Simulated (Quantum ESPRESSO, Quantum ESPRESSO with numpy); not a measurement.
## BeSe: polar coupling, polarons and model mobilities

Estimate the carrier mobilities of BeSe from masses, dielectric constants, phonons and deformation potentials. The cell was relaxed beforehand at this level; its volume lies 0.9 % over that of the starting entry.

Method: DFT LDA, scalar-relativistic, plane waves, GBRV ultrasoft pseudopotentials, in Quantum ESPRESSO 7.5.

Most raw output is cut from this account.

The database entry behind the starting cell differs from later determinations by our own check (about 1.3 % short), so it need not match the best structure at ambient conditions.

### 1. The structure

Symmetry: F-43m, No. 216, cubic system. The conventional cell has a = 5.085 Å, b = 5.085 Å, c = 5.085 Å, α = 90.00°, β = 90.00°, γ = 90.00°. Be has 4 Se at 2.20 Å nearest. Nearest to Se lie 4 Be at 2.20 Å. Farther neighbours and most contacts between anions are not listed.

As a file:

```cif
data_structure
_symmetry_space_group_name_H-M 'P 1'
_symmetry_Int_Tables_number 1
_cell_length_a 3.5953
_cell_length_b 3.5953
_cell_length_c 3.5953
_cell_angle_alpha 60.000
_cell_angle_beta 60.000
_cell_angle_gamma 60.000
_cell_volume 32.86
loop_
_atom_site_label
_atom_site_type_symbol
_atom_site_fract_x
_atom_site_fract_y
_atom_site_fract_z
_atom_site_occupancy
Be1 Be 0.00000 0.00000 0.00000 1
Se2 Se 0.25000 0.25000 0.25000 1
```

### 2. Ground state

The self-consistent density of the unstrained cell, on which its band runs build.

Contents of scf.in:

```
&control
   calculation = 'scf'
   prefix = 'x'
   outdir = './tmp'
   pseudo_dir = './pseudo'
   tprnfor = .true.
   tstress = .true.
/
&system
   ibrav = 0
   nat = 2
   ntyp = 2
   ecutwfc = 45.0
   ecutrho = 270.0
   occupations = 'fixed'
   nbnd = 7
/
&electrons
   conv_thr = 1.0d-12
   mixing_beta = 0.7
   electron_maxstep = 100
/
ATOMIC_SPECIES
 Be      9.0122  Be.upf
 Se     78.9710  Se.upf
CELL_PARAMETERS angstrom
     0.000000000    2.542290231    2.542290231
     2.542290231    0.000000000    2.542290231
     2.542290231    2.542290231    0.000000000
ATOMIC_POSITIONS crystal
 Be     0.000000000   0.000000000   0.000000000
 Se     0.250000000   0.250000000   0.250000000
K_POINTS automatic
 8 8 8 0 0 0
```

On the command line:

```sh
$ OMP_NUM_THREADS=1 mpirun -n 4 pw.x -nk 4 -in scf.in > scf.out
```

Wall time 2.9 s (4 MPI ranks of Arm Neoverse V1, shared host); peak memory 0.08 GiB; 11 s of CPU time.

Numbers from this step:

```
free energy                  : -970.1240 eV
energy per atom              : -485.0620 eV
volume per atom              : 16.43 Å³
pressure                     : 0.004 GPa
gap on the ground-state mesh : 2.392 eV
```

At this level the gap is 2.39 eV on the k-mesh of the self-consistent run, which can miss the band edges.

### 3. Curvature at the band edges

The curvature is taken from levels at small steps around each extremum, in 13 directions and at two step lengths.

Contents of bands.in:

```
&control
  verbosity = 'high'
   calculation = 'bands'
   prefix = 'x'
   outdir = './tmp'
   pseudo_dir = './pseudo'
/
&system
  nbnd = 13
   ibrav = 0
   nat = 2
   ntyp = 2
   ecutwfc = 45.0
   ecutrho = 270.0
   occupations = 'fixed'
/
&electrons
  diago_full_acc = .true.
  diago_thr_init = 1.0d-9
   conv_thr = 1.0d-12
   mixing_beta = 0.7
   electron_maxstep = 100
/
ATOMIC_SPECIES
 Be      9.0122  Be.upf
 Se     78.9710  Se.upf
CELL_PARAMETERS angstrom
     0.000000000    2.542290231    2.542290231
     2.542290231    0.000000000    2.542290231
     2.542290231    2.542290231    0.000000000
ATOMIC_POSITIONS crystal
 Be     0.000000000   0.000000000   0.000000000
 Se     0.250000000   0.250000000   0.250000000
K_POINTS crystal
 106
   0.000000000 -0.500000000 -0.500000000 1
   0.000000000 -0.483815278 -0.483815278 1
   0.016184722 -0.500000000 -0.483815278 1
   0.016184722 -0.483815278 -0.500000000 1
   0.011444327 -0.488555673 -0.477111346 1
  -0.011444327 -0.488555673 -0.500000000 1
   0.011444327 -0.477111346 -0.488555673 1
  -0.011444327 -0.500000000 -0.488555673 1
      [... 98 more points cut here ...]
```

On the command line:

```sh
$ OMP_NUM_THREADS=1 mpirun -n 4 pw.x -nk 4 -in bands.in > bands.out
```

Elapsed: 9.6 s, on 4 MPI ranks; peak memory 0.09 GiB.

Numbers from this step:

| Quantity | Value |
| --- | --- |
| gap | 2.392 eV |
| least direct gap at the extrema | 4.423 eV |

Principal masses from central differences at 0.008 and 0.03 1/Å; none where several bands meet, where no mass tensor could be fitted or where the gap at the point is too small for a parabola; 0.04 and 0.08 1/Å away from Γ, extrapolated to zero step, since the plane-wave count jumps with k. Band extrema:

| band | point | k1 | k2 | k3 | valleys in the zone | degeneracy | E - E_VBM (eV) | direct gap there (eV) | m1 (m_e) | m2 (m_e) | m3 (m_e) | DOS mass of one valley (m_e) | conductivity mass (m_e) | non-parabolicity (1/eV) |
| --- | --- | --- | --- | --- | --- | --- | --- | --- | --- | --- | --- | --- | --- | --- |
| conduction | X | 0 | -0.5 | -0.5 | 3 | 1 | 2.392 | 5.188 | 0.257 | 0.257 | 0.832 | 0.38 | 0.334 | - |
| valence | Γ | 0 | 0 | 0 | 1 | 3 | 0 | 4.423 | - | - | - | - | - | - |

The refined gap is 2.392 eV, within a few meV of the value on the ground-state mesh. The valence top is threefold here, which spin–orbit coupling would split.

### 4. Deformation potentials

Levels of different cells share no zero. Differences between bands need none; single edges are taken against the potential at the nuclei and a deep semicore band.

This step: DFT LDA, scalar-relativistic, plane waves, GBRV ultrasoft pseudopotentials (Quantum ESPRESSO with numpy post-processing).

This step gave:

| Item | Value |
| --- | --- |
| bulk modulus | 84.4 GPa |
| conduction volume potential | 4.543 eV, from the deepest semicore band |
| valence volume potential | 2.327 eV, from the deepest semicore band |
| C11 | 138.5 GPa |
| C12 | 57 GPa |
| C44 | 70.7 GPa |
| shear deformation potential b | -1.865 eV (Bir-Pikus, valence band at Γ) |
| shear deformation potential d | -4.798 eV (Bir-Pikus, valence band at Γ) |
| Ξu of the X valleys | 7.204 eV, Herring-Vogt Xi_u of that conduction valley |
| effective acoustic potentials | 6.66, 6.85 eV, electrons and holes, as the scattering model takes them: the volume part, with a shear part where a uniaxial potential or b and d were obtained; below cubic symmetry the r.m.s. over the strain directions that were run, each counted once |
| volume deformation potential of the gap | 2.216 eV, dE_gap/dlnV |
| pressure coefficient of the gap | -26.3 meV/GPa |

Central differences at +-0.01; hydro per unit volume strain; trig: xy = yz = xz; mean over a degenerate set; potential at the nuclei: smooth potential under a Gaussian of 0.2 Å, mean over atoms; neither reference gives absolute potentials. Deformation, by row:

| strain | band | point | kx (Å⁻¹) | ky (Å⁻¹) | kz (Å⁻¹) | dE/d(strain), from the electrostatic potential at the nuclei (eV) | the same from the deepest semicore band (eV) | lowest branch less the mean (eV) | highest branch less the mean (eV) |
| --- | --- | --- | --- | --- | --- | --- | --- | --- | --- |
| hydro | conduction | X | -1.236 | 0 | 0 | 2.963 | 4.543 | - | - |
| hydro | valence | Γ | 0 | 0 | 0 | 0.747 | 2.327 | 0 | 0 |
| zz | conduction | X | -1.236 | 0 | 0 | 0.561 | 2.144 | - | - |
| zz | conduction | X | 0 | 0 | -1.236 | 7.766 | 9.349 | - | - |
| zz | valence | Γ | 0 | 0 | 0 | 0.749 | 2.332 | -3.731 | 1.865 |
| trig | conduction | X | -1.236 | 0 | 0 | 0.047 | 0.043 | - | - |
| trig | valence | Γ | 0 | 0 | 0 | -0.002 | -0.006 | -16.62 | 8.31 |

One per cent more volume, by uniform scaling, moves the gap of 2.39 eV by +22 meV.

### 5. Zone-centre phonons and dielectric response

The response to fields and displacements at Γ gives ε∞, the Born charges and the optical modes.

This step: DFT LDA, scalar-relativistic, plane waves, GBRV ultrasoft pseudopotentials (Quantum ESPRESSO 7.5).

Contents of ph.in:

```
phonons
&inputph
   prefix = 'x'
   outdir = './tmp'
   fildyn = 'g.dyn'
   tr2_ph = 1.0d-16
   epsil = .true.
/
0.000000000 0.000000000 0.000000000
```

scf.in is that of step 2.

On the command line:

```sh
$ OMP_NUM_THREADS=1 mpirun -n 4 ph.x -nk 4 -in ph.in > ph.out
```

Run time: 35 s. Hardware: 4 MPI ranks; peak memory 0.25 GiB.

This step gave:

| Property | Result |
| --- | --- |
| Γ frequencies | -2.48, -2.48, -2.48, 523.1, 523.1, 523.1 cm⁻¹ (negative: imaginary), no sum rule, no LO-TO term |
| Γ symmetry | T_2 G_15 P_4 I+R, T_2 G_15 P_4 I+R, T_2 G_15 P_4 I+R, T_2 G_15 P_4 I+R, T_2 G_15 P_4 I+R, T_2 G_15 P_4 I+R |

ε∞:

```
6.20 0.00 0.00
0.00 6.20 0.00
0.00 0.00 6.20
```

Born charge (rows field, columns displacement), before the sum rule (e), principal values of the symmetric part by kind of site:

| atom | atoms with these values | low | middle | high | mean |
| --- | --- | --- | --- | --- | --- |
| Be1 | 1 | 1.49 | 1.49 | 1.49 | 1.49 |
| Se2 | 1 | -1.49 | -1.49 | -1.49 | -1.49 |

In full for Se2:

```
-1.49  0.00  0.00
 0.00 -1.49  0.00
 0.00  0.00 -1.49
```

Normalised displacements of the dynamical-matrix file; no sum rule. The modes at Γ (shares of kinetic energy by element, %):

| mode | frequency (cm⁻¹) | symmetry | Be % | Se % |
| --- | --- | --- | --- | --- |
| 1 | -2.5 | T_2 G_15 P_4 I+R | 10 | 90 |
| 2 | -2.5 | T_2 G_15 P_4 I+R | 10 | 90 |
| 3 | -2.5 | T_2 G_15 P_4 I+R | 10 | 90 |
| 4 | 523.1 | T_2 G_15 P_4 I+R | 90 | 10 |
| 5 | 523.1 | T_2 G_15 P_4 I+R | 90 | 10 |
| 6 | 523.1 | T_2 G_15 P_4 I+R | 90 | 10 |

Displacements in mode 6 (523.1 cm⁻¹), the largest set to 1:
```
Be1  0.87  1.00  0.00
Se2 -0.10 -0.11  0.00
```

The ε∞ is isotropic, 6.20. Mean Born charge (rows field, columns displacement), before the sum rule: Be1 1.49, Se2 -1.49 e.

### 6. dynmat.x

The dynamical matrix is diagonalised with the sum rule, and the modes' dipoles give the ionic part of the static constant.

Contents of dynmat.in:

```
&input
   fildyn = 'g.dyn'
   asr = 'simple'
   fileig = 'dynmat.eig'
   lperm = .true.
/
```

On the command line:

```sh
$ dynmat.x -in dynmat.in > dynmat.out
```

Elapsed: 0.46 s, on 1 thread; peak memory 0.25 GiB.

This step gave:

* frequencies: 0, 0, 0, 522.9, 522.9, 522.9 cm⁻¹

Unit eigenvectors of the mass-weighted matrix after the sum rule; no LO-TO term. Modes at Γ, with each element's share of the kinetic energy:

| mode | frequency (cm⁻¹) | symmetry | Be % | Se % |
| --- | --- | --- | --- | --- |
| 1 | 0.0 | T_2 G_15 P_4 I+R | 10 | 90 |
| 2 | 0.0 | T_2 G_15 P_4 I+R | 10 | 90 |
| 3 | 0.0 | T_2 G_15 P_4 I+R | 10 | 90 |
| 4 | 522.9 | T_2 G_15 P_4 I+R | 90 | 10 |
| 5 | 522.9 | T_2 G_15 P_4 I+R | 90 | 10 |
| 6 | 522.9 | T_2 G_15 P_4 I+R | 90 | 10 |

Each mode apart, no LO-TO term. Infrared lines, with heights relative to the strongest:

| position (cm⁻¹) | lines merged | label | IR intensity, relative |
| --- | --- | --- | --- |
| 523 | 3 | T_2 G_15 P_4 I+R | 100 |

ε₀ (ions relaxed, fixed cell):

```
7.71 0.00 0.00
0.00 7.71 0.00
0.00 0.00 7.71
```

The highest mode in this list at Γ, 522.9 cm⁻¹, is mostly motion of Be (90 % of the kinetic energy). The infrared spectrum is led by the line at 523 cm⁻¹ (T_2 G_15 P_4 I+R).

### 7. Zone-centre modes with the field of longitudinal waves

Contents of dynmat.in:

```
&input
   fildyn = 'g.dyn'
   asr = 'simple'
   fileig = 'dynmat.eig'
   q(1) = 1.0
   q(2) = 0.0
   q(3) = 0.0
/
```

On the command line:

```sh
$ dynmat.x -in dynmat.in > dynmat.out
```

It took 0.45 s on 1 thread; peak memory 0.25 GiB.

This step gave:

* frequencies: 0, 0, 0, 522.9, 522.9, 583.1 cm⁻¹

### 8. Polaron and mobility models

The masses and dielectric data now enter closed formulas: Feynman's polaron for polar coupling, and, with the potentials and the stiffness, relaxation times for acoustic, polar and impurity scattering.

This step: DFT LDA, scalar-relativistic, plane waves, GBRV ultrasoft pseudopotentials (Quantum ESPRESSO with numpy post-processing).

Numbers from this step:

- electron hydrogenic level: 76.5 meV, effective-mass donor or acceptor, conductivity mass and static constant
- electron bohr radius: 12.2 Å
- hole hydrogenic level: 113 meV, effective-mass donor or acceptor, conductivity mass and static constant
- hole bohr radius: 8.26 Å
- Fröhlich estimate of the gap shift: -47 meV, zero-point, weak-coupling estimate
- Wannier exciton binding: 70.6, 45.7 meV, with eps_inf and with eps_static

Parabolic valleys; elastic rates added, polar scattering with in-scattering (Rode's ladder). Electrons at 300 K, model:

| n = N_ionised (cm^-3) | mobility (cm²/Vs) | \|S\| (uV/K) | conductivity (S/cm) | power factor (uW/cm K²) |
| --- | --- | --- | --- | --- |
| 1.00e15 | 878 | 1008 | 0.141 | 0.143 |
| 1.00e16 | 795 | 815 | 1.27 | 0.845 |
| 1.00e17 | 551 | 631 | 8.83 | 3.52 |
| 1.00e18 | 268 | 454 | 42.9 | 8.86 |
| 1.00e19 | 155 | 265 | 248 | 17.4 |
| 1.00e20 | 106 | 100 | 1700 | 17.1 |

Parabolic valleys; elastic rates added, polar scattering with in-scattering (Rode's ladder). Holes at 300 K, model:

| n = N_ionised (cm^-3) | mobility (cm²/Vs) | \|S\| (uV/K) | conductivity (S/cm) | power factor (uW/cm K²) |
| --- | --- | --- | --- | --- |
| 1.00e15 | 298 | 1100 | 0.0477 | 0.0577 |
| 1.00e16 | 284 | 905 | 0.455 | 0.372 |
| 1.00e17 | 231 | 717 | 3.7 | 1.9 |
| 1.00e18 | 137 | 539 | 21.9 | 6.38 |
| 1.00e19 | 75.8 | 355 | 121 | 15.3 |
| 1.00e20 | 62.2 | 159 | 997 | 25.1 |

Isotropic Froehlich model, one effective LO mode; binding, v, w, mass and radius near 0 K, while the mobility takes v and w at 300 K. Polarons, by row:

| carrier | Froehlich alpha | alpha hw (meV) | Feynman binding energy (meV) | v | w | model mass v²/w² (band masses) | radius (Å) | Hellwarth mobility at 300 K (cm²/Vs) |
| --- | --- | --- | --- | --- | --- | --- | --- | --- |
| electron | 0.267 | 19.3 | 19.5 | 2.97 | 2.91 | 1.04 | 58.5 | 571 |
| hole | 0.384 | 27.7 | 28 | 2.99 | 2.9 | 1.06 | 33.9 | 263 |

300 K, model. The mobility by carriers; values in cm²/Vs:

| carriers (cm^-3) | electron, mobility | hole, mobility |
| --- | --- | --- |
| 1.0e15 | 878 | 298 |
| 1.0e16 | 795 | 284 |
| 1.0e17 | 551 | 231 |
| 1.0e18 | 268 | 137 |
| 1.0e19 | 155 | 75.8 |
| 1.0e20 | 106 | 62.2 |

Models at n = N_ionised = 1e16 cm^-3; no intervalley or optical deformation scattering. Table of electron mobility by temperature; values in cm²/Vs:

| temperature (K) | Hellwarth polaron | acoustic | polar optical | impurity | total |
| --- | --- | --- | --- | --- | --- |
| 100 | 61900 | 14800 | 4.6e5 | 7150 | 3670 |
| 150 | 5440 | 8080 | 28200 | 11300 | 2970 |
| 200 | 1720 | 5250 | 6650 | 15800 | 1930 |
| 300 | 571 | 2860 | 1410 | 25800 | 795 |
| 400 | 336 | 1860 | 610 | 36800 | 421 |
| 500 | 245 | 1330 | 366 | 48700 | 273 |
| 700 | 169 | 801 | 207 | 74500 | 160 |

Models at n = N_ionised = 1e16 cm^-3; no intervalley or optical deformation scattering. The hole mobility by temperature; values in cm²/Vs:

| temperature (K) | Hellwarth polaron | acoustic | polar optical | impurity | total |
| --- | --- | --- | --- | --- | --- |
| 100 | 28500 | 3210 | 2.2e5 | 6070 | 1540 |
| 150 | 2510 | 1750 | 13300 | 9770 | 1050 |
| 200 | 789 | 1140 | 3130 | 13800 | 659 |
| 300 | 263 | 618 | 663 | 22800 | 284 |
| 400 | 155 | 402 | 288 | 32700 | 156 |
| 500 | 113 | 287 | 172 | 43500 | 103 |
| 700 | 78 | 173 | 97.4 | 67000 | 60.9 |

Formulas: α = (e²/4πε₀ħ)(1/ε∞ − 1/ε₀)√(m/2ħω) with the density-of-states mass of one valley; Feynman's variational v and w at temperature (Ōsaka), with Hellwarth's mobility on the conductivity mass; acoustic rate ∝ D² kT g(E)/C; Brooks–Herring impurities; elastic rates added at each energy, and the polar term solved with its in-scattering on Rode's ladder of energies E ± ħω; hydrogenic level 13.6 eV · m/ε₀² on the conductivity mass.

The models took:

| Quantity | Value |
| --- | --- |
| masses from | DFT LDA, scalar-relativistic, plane waves, GBRV ultrasoft pseudopotentials  |
| coupling from | DFT LDA, scalar-relativistic, plane waves, GBRV ultrasoft pseudopotentials  |
| ε∞ | 6.196  |
| ε static | 7.705  |
| LO energy | 72.3 meV, effective (Hellwarth-Biaggio B) |
| longitudinal modulus | 162.5 GPa |
| potential reference | deepest semicore band  |
| electron DOS mass | 0.38 m_e, one valley and band |
| electron conductivity mass | 0.334 m_e |
| electron valleys or bands | 3  |
| electron deformation potential | 6.66 eV (0.5 at least) |
| hole DOS mass | 0.784 m_e, one valley and band |
| hole conductivity mass | 0.494 m_e |
| hole valleys or bands | 3  |
| hole deformation potential | 6.85 eV (0.5 at least) |

### 9. Summary of results

- electron polaron: α = 0.267, binding 19.5 meV, Hellwarth mobility (polar modes) 571 cm²/Vs at 300 K
- hole polaron: α = 0.384, binding 28 meV, Hellwarth mobility (polar modes) 263 cm²/Vs at 300 K
- electron mobility, model, 300 K, 1e17 cm⁻³: 551 cm²/Vs
- hole mobility, model, 300 K, 1e17 cm⁻³: 231 cm²/Vs
- electron hydrogenic level: 76.5 meV, effective-mass donor or acceptor, conductivity mass and static constant
- electron bohr radius: 12.2 Å
- hole hydrogenic level: 113 meV, effective-mass donor or acceptor, conductivity mass and static constant
- hole bohr radius: 8.26 Å
- Fröhlich estimate of the gap shift: -47 meV, zero-point, weak-coupling estimate
- Wannier exciton binding: 70.6, 45.7 meV, with eps_inf and with eps_static

Both carriers couple weakly to the polar modes (α under 1), and a band picture holds. The continuum model cannot tell whether a carrier traps itself on a few atoms, as holes do in many halides and oxides. Two models stand side by side: the polaron model dresses the carrier and counts polar modes alone, while the relaxation-time model keeps the bare mass and adds acoustic and impurity scattering, so their mobilities need not agree. Hellwarth's formula also reads low where kT is well under the phonon energy, by about 3kT/2ħω. For electrons at 300 K and 1e16 cm⁻³ the polar optical scattering limits the model's mobility. For holes at 300 K and 1e16 cm⁻³ the acoustic scattering limits the model's mobility. These are closed-form models on parabolic, isotropic bands, good for trends. They leave out intervalley, optical deformation and piezoelectric scattering, so where polar coupling is weak the mobilities can be several times too high, for holes up to ten times. Semilocal functionals usually give gaps that are too small, and light masses that are too light along with them. Spin–orbit coupling is left out, which can shift and split bands of the heavier elements.

[Launcher and loader lines and one remark on files are left out of these logs.]

[Logs are printed without paths, hosts, clocks, repeated set-up lines and the standing remarks that a program may print on its own settings, such as how far it seeks lower states.]

[Hosts, paths, dates, database ids (printed as entryN), source tags and the programs' standing remarks are cut or masked in the printed files.]
